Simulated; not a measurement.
System: CsSn2Br5 (I4/mcm).

```
Cs Sn Br
1.0
    -4.24150    4.24150    7.64000
     4.24150   -4.24150    7.64000
     4.24150    4.24150   -7.64000
Cs Sn Br
2 4 10
Direct
  0.75000 0.75000 0.00000
  0.25000 0.25000 0.00000
  0.81910 0.31910 0.13820
  0.31910 0.18090 0.50000
  0.18090 0.68090 0.86180
  0.68090 0.81910 0.50000
  0.50000 0.50000 0.00000
  0.00000 0.00000 0.00000
  0.78860 0.28860 0.82040
  0.28860 0.46820 0.50000
  0.46820 0.96820 0.17960
  0.96820 0.78860 0.50000
  0.71140 0.53180 0.50000
  0.21140 0.71140 0.17960
  0.03180 0.21140 0.50000
  0.53180 0.03180 0.82040
```

The cell and positions come from the Crystallography Open Database and are kept as given unless a step says otherwise. Spin-orbit coupling is left out unless a run names it. PAW set soft_2, made with PBE.

Gaps computed with an electronic-structure code without a self-energy: LDA 2.24 eV and HSE06 3.10 eV. The mean ε∞ by LDA perturbation theory is 4.81.

Estimate the G0W0@LDA gap with 2×2×2 mesh, 1065 empty bands, screening to 90 eV, default PAW files.

About 3.57 eV: on its mesh the run moves the gap from 2.29 eV by +1.28 eV. A band edge moves to another state on the way. Among the scalar-relativistic levels given, HSE06 is nearest (−0.47 eV). One-shot corrections scale roughly with one over ε∞, here 0.21. Bands and cutoff are finite, so the gap is not at the basis limit. The miss can reach some tenths of an eV and take either sign; the mesh is an error of its own. The many-body steps are scalar-relativistic: spin-orbit coupling is not in them.

Measured cost of this study's runs, whether or not they are used above (CsSn2Br5, 16 atoms, cutoff 420 eV), all on 1 × NVIDIA H100 80GB HBM3 (shared by up to 6 runs) with 3 threads of AMD EPYC 7R13 (Zen 3), shared host:

| run | level | k-mesh | empty bands | screening cutoff | frequencies | wall time |
| --- | --- | --- | --- | --- | --- | --- |
| SCF and bands | LDA | 4×4×4 | – | – | – | 9.7 s |
| G0W0 | LDA | 2×2×2 | 1065 | 90 eV | contour deformation | 31 s |
| SCF and bands | HSE06 | 4×4×4 | – | – | – | 4.6 min |
| dielectric response | LDA | 4×4×4 | – | – | – | 2.1 min |

[Paths, hosts, dates, memory and timing lines, banners, echoed tables and standing remarks are left out of the program output.]

[Logs are printed without paths, hosts, clocks, repeated set-up lines and the standing remarks that a program may print on its own settings, such as how far it seeks lower states.]

[Runs of the session that timed out or met a known fault of the program may be left out.]

[Cells called generated may have been cut or substituted from an entry of the Crystallography Open Database or the Materials Project.]

[Hosts, paths, dates, database ids (printed as entryN), source tags and the programs' standing remarks are cut or masked in the printed files.]
